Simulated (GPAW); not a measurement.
# O K-edge XANES of BaO (P6_3/mmc)

How does the O K edge of BaO (P6_3/mmc) move when the bonds are compressed or stretched?

Method: X-ray absorption from dipole matrix elements to empty bands, plane-wave PAW LDA, in GPAW 26.7.0.

## Step 1: The starting structure

Symmetry: P6_3/mmc, No. 194, hexagonal system. The conventional cell has a = 3.819 Å, b = 3.819 Å, c = 6.654 Å, α = 90.00°, β = 90.00°, γ = 120.00°. Nearest to Ba lie 6 O at 2.76 Å. O has 6 Ba at 2.76 Å nearest. Farther neighbours and most contacts between anions are not listed.

Coordinates:

```cif
data_structure
_symmetry_space_group_name_H-M 'P 1'
_symmetry_Int_Tables_number 1
_cell_length_a 3.8186
_cell_length_b 3.8186
_cell_length_c 6.6542
_cell_angle_alpha 90.000
_cell_angle_beta 90.000
_cell_angle_gamma 120.000
_cell_volume 84.03
loop_
_atom_site_label
_atom_site_type_symbol
_atom_site_fract_x
_atom_site_fract_y
_atom_site_fract_z
_atom_site_occupancy
Ba1 Ba 0.66667 0.33333 0.75000 1
Ba2 Ba 0.33333 0.66667 0.25000 1
O3 O 0.00000 0.00000 0.00000 1
O4 O 0.00000 0.00000 0.50000 1
```

## Step 2: Ground state of the crystal

A plain self-consistent run shows whether there is a gap, which decides the set-up of the core-hole run.

File scf.py:

```python
import numpy as np
from ase import Atoms
from ase.parallel import parprint, paropen
from gpaw import GPAW, PW, FermiDirac, Mixer, MixerDif, setup_paths
from gpaw.test import gen
setup_paths.insert(0, '.')
gen('O', name='nch1s', xcname='LDA', corehole=(1, 0, 0), write_xml=True)
from gpaw.mpi import world
world.barrier()

atoms = Atoms('Ba2O2',
    cell=[[3.81863346, 0, 0],
     [-1.90931673, 3.30703359, 0],
     [0, 0, 6.65419919]],
    scaled_positions=[[0.66666667, 0.33333333, 0.75],
     [0.33333333, 0.66666667, 0.25],
     [0, 0, 0],
     [0, 0, 0.5]],
    pbc=True)
atoms.calc = calc = GPAW(legacy_gpaw=True, mode=PW(500), xc='LDA', setups={2: 'nch1s'},
    kpts={'size': (8, 8, 4), 'gamma': True}, occupations=FermiDirac(0.05),
    charge=0, mixer=Mixer(0.1, 5, 50), maxiter=150,
    convergence={'density': 0.0001}, txt='scf.txt')
energy = atoms.get_potential_energy() + calc.get_reference_energy()
ef = calc.get_fermi_level()
out = dict(energy=energy, fermi=ef, forces=atoms.get_forces().tolist())
parprint(f'all-electron energy {energy:.4f} eV, Fermi level {ef:.4f} eV')
ev = np.array([[calc.get_eigenvalues(k, s) for k in range(len(calc.get_ibz_k_points()))] for s in range(calc.get_number_of_spins())])
out['homo'], out['lumo'], out['counts'] = ev[ev < ef].max(), ev[ev > ef].min(), sorted(set((ev < ef).sum((0, 2)).tolist()))
out['filled'] = (ev[:, 0] < ef).sum(1).tolist()
import json
with paropen('out.json', 'w') as f:
    json.dump(out, f)
```

Run with:

```sh
$ OMP_NUM_THREADS=1 mpirun -n 2 gpaw python scf.py
```

Numbers of over 12 decimals in the logs are rounded to 6 here.

The program printed:

```text
Input parameters:
  convergence: {density: 0.0001}
  kpts: {gamma: True,
         size: (8, 8, 4)}
  maxiter: 150
  mixer: {backend: pulay,
          beta: 0.1,
          method: separate,
          nmaxold: 5,
          weight: 50}
  mode: {ecut: 500.0,
         name: pw}
  occupations: {fixmagmom: False,
                name: fermi-dirac,
                width: 0.05}
  setups: {2: nch1s}

Initialize ...

[... PAW data sets ...]

Reference energy: -446271.363242  # eV

Spin-paired calculation

[... convergence settings ...]
Symmetries present (total): 4
  [... symmetry matrices ...]

256 k-points: 8 x 8 x 4 Monkhorst-Pack grid + [1/16,1/16,1/8]
78 k-points in the irreducible part of the Brillouin zone
       k-points in crystal coordinates                weights
   0:     0.00000000    0.00000000    0.00000000          1/256
   1:     0.00000000    0.00000000    0.25000000          2/256
   2:     0.00000000    0.00000000    0.50000000          1/256
   3:     0.00000000    0.12500000   -0.25000000          2/256
   4:     0.00000000    0.12500000    0.00000000          2/256
   5:     0.00000000    0.12500000    0.25000000          2/256
   6:     0.00000000    0.12500000    0.50000000          2/256
   7:     0.00000000    0.25000000   -0.25000000          2/256
   8:     0.00000000    0.25000000    0.00000000          2/256
   9:     0.00000000    0.25000000    0.25000000          2/256
          ...
  77:     0.50000000    0.50000000    0.50000000          2/256

Wave functions: Plane wave expansion
  Cutoff energy: 500.000 eV
  Number of coefficients (min, max): 2071, 2151
  Pulay-stress correction: 0.000000 eV/Ang^3 (de/decut=0.000000)
  Using FFTW library
  Wavefunction extrapolation:
    Improved wavefunction reuse through dual PAW basis

Occupation numbers: Fermi-Dirac:
  width: 0.0500  # eV

Eigensolver
   Davidson(niter=2)

Densities:
  Coarse grid: 20*20*35 grid
  Fine grid: 40*40*70 grid
  Total Charge: 0.000000

Density mixing:
  Method: separate
  Backend: pulay
  Linear mixing parameter: 0.1
  old densities: 5
  Width of damping distribution: 1.1
  Damping of long wavelength oscillations: 50

[... Hamiltonian set-up ...]
Number of atoms: 4
Number of atomic orbitals: 18
Number of bands in calculation: 18
Number of valence electrons: 32
Bands to converge: occupied

... initialized

Initializing position-dependent things.

Density initialized from atomic densities
Creating initial wave functions:
  18 bands from LCAO basis set

             Ba

       O
         Ba

       O

Atomic positions and initial magnetic moments

Positions:
   0 Ba     1.909317    1.102345    4.990649    ( 0.0000,  0.0000,  0.0000)
   1 Ba    -0.000000    2.204689    1.663550    ( 0.0000,  0.0000,  0.0000)
   2 O      0.000000    0.000000    0.000000    ( 0.0000,  0.0000,  0.0000)
   3 O      0.000000    0.000000    3.327100    ( 0.0000,  0.0000,  0.0000)

Unit cell:
           periodic     x           y           z      points  spacing
  1. axis:    yes    3.818633    0.000000    0.000000    20     0.1654
  2. axis:    yes   -1.909317    3.307034    0.000000    20     0.1654
  3. axis:    yes    0.000000    0.000000    6.654199    35     0.1901

  Lengths:   3.818633   3.818633   6.654199
  Angles:   90.000000  90.000000 120.000000

Effective grid spacing dv^(1/3) = 0.1817

iter:   1   -29.226615
iter:   2   -27.229007   -0.65  -0.88
iter:   3   -25.936320   -0.63  -1.01
iter:   4   -25.821330   -1.82  -1.27
iter:   5   -25.765298   -1.92  -1.57
iter:   6   -25.959704   -1.39  -2.05
iter:   7   -25.818054   -2.53  -1.60
iter:   8   -25.767143   -2.26  -1.82
iter:   9   -25.772266   -4.02  -2.36
iter:  10   -25.765767c  -3.00  -2.28
iter:  11   -25.765758c  -4.50  -3.12
iter:  12   -25.765700c  -5.46  -3.24
iter:  13   -25.766770c  -3.85  -3.40
iter:  14   -25.765926c  -3.76  -2.72
iter:  15   -25.765729c  -5.31  -3.09
iter:  16   -25.765700c  -5.58  -3.33
iter:  17   -25.765682c  -5.51  -3.53
iter:  18   -25.765684c  -6.57  -4.54c
iter:  19   -25.765682c  -6.76  -4.07c
iter:  20   -25.765682c  -7.33  -4.61c
iter:  21   -25.765683c  -7.21  -4.84c
iter:  22   -25.765682c  -6.92  -4.25c
iter:  23   -25.765682c  -7.35  -4.86c
iter:  24   -25.765682c  -7.48c -4.61c

Converged after 24 iterations.

Dipole moment: (-0.000000, -0.000000, 0.000000) |e|*Ang

Energy contributions relative to reference atoms: (reference = -446271.363242)

Kinetic:        +13.643767
Potential:       -9.070926
External:        +0.000000
XC:             -30.311688
Entropy (-ST):   -0.000000
Local:           -0.026835
SIC:             +0.000000
--------------------------
Free energy:    -25.765682
Extrapolated:   -25.765682

Showing only first 2 kpts
 Kpt  Band  Eigenvalues  Occupancy
  0    14      6.05695    2.00000
  0    15      6.93834    2.00000
  0    16      9.83787    0.00000
  0    17     10.72685    0.00000

  1    14      6.02152    2.00000
  1    15      6.45230    2.00000
  1    16     10.33349    0.00000
  1    17     10.79232    0.00000

Fermi level: 8.23164

Gap: 2.272 eV
Transition (v -> c):
  (s=0, k=0, n=15, [0.00, 0.00, 0.00]) -> (s=0, k=75, n=16, [0.50, 0.50, 0.00])
Direct/indirect transitions are different
Direct gap: 2.363 eV
Transition at: (s=0, k=75, n=15, [0.50, 0.50, 0.00])

Forces in eV/Ang:
  0 Ba    0.00000    0.00001    0.00003
  1 Ba    0.00000   -0.00001   -0.00003
  2 O     0.00000    0.00000    0.00000
  3 O     0.00000    0.00000    0.00000
Scalar-relativistic atomic LDA calculation for O (Oxygen, Z=8)
Core hole in 1s state (1s occupation: 2.0)
300 radial gridpoints.
|------------------------------------------------|
|------------------------------------------------|
[... the atom generator's iteration count ...]

Energy contributions:
-------------------------
Kinetic:      +74.266897
XC:            -7.772280
Potential:   -141.018865
-------------------------
Total:        -74.524248

state      eigenvalue         ekin         rmax
-----------------------------------------------
1s^2.0 :   -18.772897    28.821965        0.130
2s^2.0 :    -0.872866     3.204810        0.874
2p^4.0 :    -0.337925     2.553337        0.813
-----------------------------------------------
(units: Bohr and Hartree)

Generating PAW setup
Kinetic energy of the core from tauc = 57.689706
Cutoffs:
rc(s)=1.300
rc(p)=1.130
rc(d)=1.170
rc(vbar)=1.300
rc(comp)=1.260
rc(nct)=1.300

Kinetic energy of the core states: 57.643930
Charge: 0.0
Core electrons: 2.0
Valence electrons: 6.0
Pseudo-core charge: 0.000776
Shape function alpha=6.299
Pseudo-electron charge 5.666261
state    eigenvalue         norm
--------------------------------
2s(2) :    -0.872866     1.079797
*s    :     0.127134
2p(4) :    -0.337925     0.876472
*p    :     0.662075
*d    :     0.000000
--------------------------------

Diagonalizing with gridspacing h=0.050

state   all-electron     PAW
-------------------------------
2s:      -0.872866    -0.873954
2p:      -0.337925    -0.341740
*d:                    0.050276
*f:                    0.077289
-------------------------------
all-electron energy -446297.1289 eV, Fermi level 8.2316 eV
```

Wall time 30 s (2 MPI ranks of Arm Neoverse V2, shared host); peak memory 0.22 GiB; 60 s of CPU time.

The mesh shows a gap of 2.27 eV, so the hole is first treated in a charged cell, without the excited electron.

## Step 3: Supercell without a hole, the energy reference

The photon energy needs a difference of total energies, so the cell and mesh of the coming hole run are first run without a hole.

scf.py: that of step 2 with these lines changed.

```diff
@@ -10,13 +10,21 @@
 
-atoms = Atoms('Ba2O2',
-    cell=[[3.81863346, 0, 0],
-     [-1.90931673, 3.30703359, 0],
+atoms = Atoms('Ba6O6',
+    cell=[[0, 6.61406717, 0],
+     [-5.72795019, 3.30703359, 0],
      [0, 0, 6.65419919]],
-    scaled_positions=[[0.66666667, 0.33333333, 0.75],
-     [0.33333333, 0.66666667, 0.25],
+    scaled_positions=[[0.33333333, 0.66666667, 0.75],
+     [0.66666667, 0, 0.75],
+     [0, 0.33333333, 0.75],
+     [0.33333333, 0, 0.25],
+     [0.66666667, 0.33333333, 0.25],
+     [0, 0.66666667, 0.25],
      [0, 0, 0],
-     [0, 0, 0.5]],
+     [0.33333333, 0.33333333, 0],
+     [0.66666667, 0.66666667, 0],
+     [0, 0, 0.5],
+     [0.33333333, 0.33333333, 0.5],
+     [0.66666667, 0.66666667, 0.5]],
     pbc=True)
-atoms.calc = calc = GPAW(legacy_gpaw=True, mode=PW(500), xc='LDA', setups={2: 'nch1s'},
-    kpts={'size': (8, 8, 4), 'gamma': True}, occupations=FermiDirac(0.05),
+atoms.calc = calc = GPAW(legacy_gpaw=True, mode=PW(500), xc='LDA', setups={6: 'nch1s'},
+    kpts={'size': (2, 2, 2), 'gamma': True}, occupations=FermiDirac(0.02),
     charge=0, mixer=Mixer(0.1, 5, 50), maxiter=150,
```

The program printed:

```text
Input parameters:
  convergence: {density: 0.0001}
  kpts: {gamma: True,
         size: (2, 2, 2)}
  maxiter: 150
  mixer: {backend: pulay,
          beta: 0.1,
          method: separate,
          nmaxold: 5,
          weight: 50}
  mode: {ecut: 500.0,
         name: pw}
  occupations: {fixmagmom: False,
                name: fermi-dirac,
                width: 0.02}
  setups: {6: nch1s}

Initialize ...

[...]
2s(2) :    -0.872866     1.079797
*s    :     0.127134
2p(4) :    -0.337925     0.876472
*p    :     0.662075
*d    :     0.000000
--------------------------------

Diagonalizing with gridspacing h=0.050

state   all-electron     PAW
-------------------------------
2s:      -0.872866    -0.873954
2p:      -0.337925    -0.341740
*d:                    0.050276
*f:                    0.077289
-------------------------------
all-electron energy -1338891.3558 eV, Fermi level 8.0509 eV
[key lines of the parts left out:]
Converged after 19 iterations.
Dipole moment: (0.000000, 0.000000, 0.000000) |e|*Ang
Free energy:    -77.266100
Fermi level: 8.05091
```

The job ended after 40 s (2 MPI ranks; peak memory 0.3 GiB).

Reference energy: -1338891.356 eV with the cores included.

[end of part 1 of 3]

[Banner, clock and machine lines of the logs are left out without a mark of their own.]

[Logs are printed without paths, hosts, clocks, repeated set-up lines and the standing remarks that a program may print on its own settings, such as how far it seeks lower states.]

[Hosts, paths, dates, database ids (printed as entryN), source tags and the programs' standing remarks are cut or masked in the printed files.]

[Lists of maxima count a maximum above −3 eV only where it reaches 4 % of the highest in the window and stands out from its surroundings by 2 % of it (1.5 % where it reaches 55 %); shoulders and weaker maxima are passed over, and of the rest the first, up to two pre-edge ones and the few strongest are named.]
